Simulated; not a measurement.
# Charge state +1 of V_F in LiTaF6 (R-3), part 2 of 3

How does the lattice of LiTaF6 (R-3) respond to V_F at charge +1, and which states lie at the filling edge? The model is a cell of 64 host atoms with 1 F taken out.

Plane-wave PAW DFT, LDA; relaxation and single points of a defect supercell at fixed charge in a uniform background.

So far: Starting point; Relaxing the atoms, LDA.

## 3. Levels and charges at this geometry

Level of this step: plane-wave PAW DFT, LDA; single point of a charged defect supercell on the structure relaxed with LDA.

The relaxed structure is kept and the sampling changed to a 2×2×2 shifted mesh. This run also reports how far each state near the gap is spread.

The sampling is now a 2×2×2 shifted mesh.

Input file qp1.point/input.yaml:

```yaml
crystal:
  checkpoint: "../qp1.relax.run"
  host: checkpoint
total_charge: 1
basis:
  ecutwfc: 420
  xc_grid: 2
hamiltonian:
  xc: lda
kpoints:
  mp_grid: { grid: [2, 2, 2], shift: [0.5, 0.5, 0.5] }
scf:
  occupations: { method: fermi_dirac, width: 0.01 }
  max_iter: 60
output:
  forces: true
  eigenvalues: true
  charged_corrections:
    epsilon: 2.33
    static_epsilon: [6.24, 6.24, 6.42]
    defect_position: [0.377305, 0.569513, 0.675165]
  eigenstates: { localisation: true }
  populations: true
  band_densities: [{ bands: [v1, v1] }, { bands: [c1, c1] }]
  write_density: true
  write_potential: true
  volumetric_format: npy
checkpoint:
  write: "../qp1.point.run"
  compress: false
  write_wavefunctions: false
  write_every: 100000
```

The run is started by

```sh
$ dft run input.yaml --threads 4 --pin off --max-ram 6594MiB --backend cpu --events-out ev --progress --plain --runs-dir out
```

Numbers of over 12 decimals in the logs are rounded to 6 here.

Log:

```text
[...]
crystal.checkpoint: the structure is that of <dir>, a `relax` run, at its step 9: its result, under lda at a charge of 1 e; 63 atoms read, 0 with a starting moment; no density is read with it (checkpoint.read); crystal.structure_sha256 for this input is
[...]
Crystal: 63 atoms, lattice volume = 779.824 Å³
Basis set: ecut = 420 eV, 15251 PW (Γ), exchange–correlation on 144×144×144 points (8 copies of the dense FFT grid, shifted against one another)
Bands: 291, of which v1, the nominal top of the filled ones, is band 228 counted from 1 (227 counted from 0)
Symmetry: 1 space group operations
[...]
k-points: 4 of 8 (time reversal used)
[...]
SCF iter   1: F=—  HF=-116457.384511 eV  |F-HF|=—  |Δ(HF+E_count)|=         —  Δρ=1.59e-2  dr2=1.73e0  ethr=1.77e-3  ⟨swp⟩=6.0  Hψ=4013  notcnv=0  defer=152
[...]
SCF iter  10: F=-116456.916849 eV  HF=-116456.916849 eV  |F-HF|=9.31e-10  |Δ(HF+E_count)|=   6.87e-9  Δρ=9.68e-7  dr2=9.98e-9  ethr=2.19e-11  ⟨swp⟩=16.5  Hψ=8042  notcnv=0
SCF 1 converged in 10 iterations: F = -116456.916849 eV  dr2 = 9.98e-9
[...]
SCF converged after 10 iterations
Free energy (F): -116456.916849 eV
[...]
Internal energy: -116456.916849 eV  (E = F + TS)
E sigma→0 (E₀):  -116456.916849 eV
Fermi energy:    3.558570 eV
[...]
--- Forces (eV/Å), atoms counted from 1 ---
  atom   1  Li    -0.00051227    -0.00118073     0.00059595
  atom   2  Ta    -0.00254715    -0.00251122     0.01130078
  [... 10 atoms left out ...]
  atom  13  F     -0.00004398     0.00132632    -0.00218123
  [... 5 atoms left out ...]
  atom  19  F      0.00546305     0.01060647    -0.00044119
  [... 5 atoms left out ...]
  atom  25  Li     0.01444371     0.00089523    -0.00952262
  [... 1 atom left out ...]
  atom  27  F      0.00126933    -0.00079015    -0.00081495
  [... 1 atom left out ...]
  atom  29  F     -0.00068665     0.00915124    -0.00046884
  atom  30  F     -0.00585926     0.00201754    -0.00549806
  atom  31  F      0.00111140    -0.00778559    -0.00085627
  [... 13 atoms left out ...]
  atom  45  F      0.00887557     0.00408970    -0.00761080
  [... 9 atoms left out ...]
  atom  55  F      0.00375168     0.00113781    -0.00643515
  [... 1 atom left out ...]
  atom  57  Ta    -0.01009563    -0.01296442     0.01146220
  [... 6 atoms left out ...]
  max |Σ_I F_I| component: 6.94e-6 eV/Å
--- Charged-cell corrections in eV (Makov–Payne, q = +1.000 e, ε = 2.330 of the electrons, [6.240, 6.240, 6.420] with the ions) ---
[...]
E_corr1          = +0.968640  (monopole, q²α_M/2εL)
  F Makov-Payne    = n/a  (the rows are of the electrons' constant alone; dft place-levels tells what screens the charge)
[...]
--- Band table (eV) ---
[...]
[... further k-points left out ...]
--- Löwdin populations: 63 sites ---
  site symbol       q [e]
     0     Li      2.2717
     1     Ta     10.9465
  [... 10 atoms left out ...]
    12      F      7.3636
  [... 5 atoms left out ...]
    18      F      7.3540
  [... 5 atoms left out ...]
    24     Li      2.2470
  [... 1 atom left out ...]
    26      F      7.4304
  [... 1 atom left out ...]
    28      F      7.4294
    29      F      7.4263
    30      F      7.4285
  [... 13 atoms left out ...]
    44      F      7.3641
  [... 9 atoms left out ...]
    54      F      7.3551
  [... 1 atom left out ...]
    56     Ta     10.9009
  [... 6 atoms left out ...]
  spilling = 0.003942 (of n_electrons = 456.000000)
--- Band densities, each state counted as filled ---
  window                                       electrons  max residual (eV)  cut levels
  bands: [v1, v1]                               2.000000             1.3e-9           0
  bands: [c1, c1]                               2.000000             7.5e-5           0
```

Wall time 67 s (4 threads of Arm Neoverse V2, shared host); peak memory 3.9 GiB.

Under LDA at a 2×2×2 shifted mesh the largest force component on this structure is 0.02 eV/Å.

States next to the filling edge at the first k-point, on the run's own zero (eigenstates.tsv). The participation number counts the atoms that a state is spread over, of 63; bands count from 0.

| spin | band | energy (eV) | occupation | participation | largest share on | share |
| --- | --- | --- | --- | --- | --- | --- |
| both | 222 | 0.575 | 2.00 | 30.1 | F47 | 0.06 |
| both | 223 | 0.593 | 2.00 | 30.6 | F6 | 0.06 |
| both | 224 | 0.612 | 2.00 | 21.2 | F59 | 0.08 |
| both | 225 | 0.627 | 2.00 | 20.5 | F4 | 0.09 |
| both | 226 | 0.676 | 2.00 | 25.6 | F44 | 0.06 |
| both | 227 | 0.685 | 2.00 | 22.4 | F4 | 0.09 |
| both | 228 | 6.444 | 0.00 | 2.5 | Ta57 | 0.61 |
| both | 229 | 6.827 | 0.00 | 2.8 | Ta57 | 0.57 |
| both | 230 | 6.859 | 0.00 | 2.8 | Ta57 | 0.56 |
| both | 231 | 7.180 | 0.00 | 6.4 | Ta2 | 0.35 |
| both | 232 | 7.187 | 0.00 | 12.5 | Ta18 | 0.17 |

Under LDA at the first k-point of a 2×2×2 shifted mesh, the highest filled state is spread over 22 of 63 atoms, and the lowest empty one, 5.76 eV above it, is spread over 2 of 63 atoms.

Valence electrons by atom (Löwdin), nearest atoms first, with the excess over far atoms of the same element, which can also hold differences between inequivalent host sites (the log counts sites from 0):

| atom | distance from the centre (Å) | electrons | excess |
| --- | --- | --- | --- |
| Li25 | 2.17 | 2.247 | -0.025 |
| Ta57 | 2.32 | 10.901 | -0.046 |
| F55 | 2.46 | 7.355 | -0.069 |
| F19 | 2.48 | 7.354 | -0.070 |
| F45 | 2.56 | 7.364 | -0.060 |
| F13 | 2.58 | 7.364 | -0.060 |
| F31 | 2.70 | 7.429 | 0.005 |
| F27 | 2.73 | 7.430 | 0.006 |

Smooth density of the highest filled band in the ac plane at fractional y = 0.565, through the centre, with atoms of F within 0.45 Å of it.

Ten steps, logarithmic in the rise over the least value, from '_' (0.00 Å⁻³) to '@' (0.31 Å⁻³), each cell a mean:
```
________________..--::________________________..::::..______
__________________::::..________________________::==--..____
____________________....____________....__________::::..____
____________________________________________________________
____________________________________________________________
____________________________________________..::--::--::..__
____________________________________________..==**######==..
______________________________________________--**@@@@@@##--
..______________________________________________::++******==
..________________________________________________..::..::::
________________________________________________..__________
________________________________________________....________
______________________________________________..--==::______
______________________________________________..==##**--..__
______....______________________________________::==++==..__
__________________________________________________..::::..__
__..________________________________________________________
__....__________..::..____________________________....______
________________..--++==::..__________________..::--==::____
__________________::++****==..__________________--++++==::__
____________________..::====::____________________----....__
__________________________....______________________..______
____________________________________________________________
________________....__________________________......________
```
Columns run along a (10.6 Å), rows up along c (10.6 Å). Atoms in or near the plane, at fractional coordinates: F at (0.32, 0.46), F at (0.38, 0.18), F at (0.87, 0.19), F at (0.88, 0.68).

Smooth density of the lowest empty band in the ac plane at fractional y = 0.565, through the centre, with atoms of F within 0.45 Å of it.

Ten steps, logarithmic in the rise over the least value, from '_' (0.00 Å⁻³) to '@' (0.67 Å⁻³), each cell a mean:
```
____________________________________________________________
____________________________________________________________
____________________________________________________________
____________________________________________________________
____________________________________________________________
____________________________________________________________
____________________________________________________________
____________________________________________________________
____________________________________________________________
____________________________________________________________
____________....::..________________________________________
______________::==++::__..==--..::..________________________
______________..--**++..::**%%++====::______________________
________________..::--....**@@@@****++::____________________
__________________________--%%@@##==**==::__________________
____________________________--****----==--..________________
______________________________::--::__..::..________________
________________________________....________________________
____________________________________________________________
____________________________________________________________
____________________________________________________________
____________________________________________________________
____________________________________________________________
____________________________________________________________
```
Columns run along a (10.6 Å), rows up along c (10.6 Å). Atoms in or near the plane, at fractional coordinates: F at (0.32, 0.46), F at (0.38, 0.18), F at (0.87, 0.19), F at (0.88, 0.68).

Electrostatic potential energy in the ac plane at fractional y = 0.565, through the centre, with atoms of F within 0.45 Å of it. With pseudopotentials it is smooth inside the atoms' cores, unlike the true potential.

Values in eV, 13 rows by 16 columns, each cell a mean:
```
-31  -5   8  10   5 -20 -13 -31 -31  -4   8  10   5 -21 -14 -29
 -9  -2   6   9  10   6   4  -1  -9  -2   6  10  10   7   4   0
  8   7   9   9   9   9  10   9   8   7   9  10  10   8  10  10
 11  10  10  10   9   9   9  10  10  10  10  11   8 -24 -15   9
 10  11  11  11   9   8   7   8  10  11  11  11   9  -7 -30  -2
  1   9  11  10   8   5   2   1   6   9  11  11   9   3 -11 -13
-25   1   9  10   0 -24 -12 -22 -13   3   9  10   4 -12 -16 -36
-23  -6   6  10   9  -2  -6 -22 -33 -11   5   9   9  -6  -5 -14
  3   4   8  10  10   9   8   2 -10  -7   3   8   9  10   9   7
 10   9  10  10   9  -5   3   9   7   5   6   8   6  -8   5  10
 11  11  11  11   9 -21 -33   1  10   9   9  10   6 -28 -28   6
  7  10  11  11   9   3 -15  -4   8  10  10  10   9   2 -14  -1
-11   6  10  11   7   0 -17 -28  -9   6  10  11   7  -1 -16 -28
```
Columns run along a (10.6 Å; values clipped at the 3rd and 97th percentile), rows up along c (10.6 Å). Atoms in or near the plane, at fractional coordinates: F at (0.32, 0.46), F at (0.38, 0.18), F at (0.87, 0.19), F at (0.88, 0.68).

(Part 2 of 3 ends here.)

[Logs are printed without paths, hosts, clocks, repeated set-up lines and the standing remarks that a program may print on its own settings, such as how far it seeks lower states.]

[Hosts, paths, dates, database ids (printed as entryN), source tags and the programs' standing remarks are cut or masked in the printed files.]

[A defect's name tells the site on which it was built; relaxed atoms can leave that site.]

[For some hosts the program warned that the k-mesh of the response run may be too coarse for force constants and the static dielectric constant; such warnings are not shown here.]
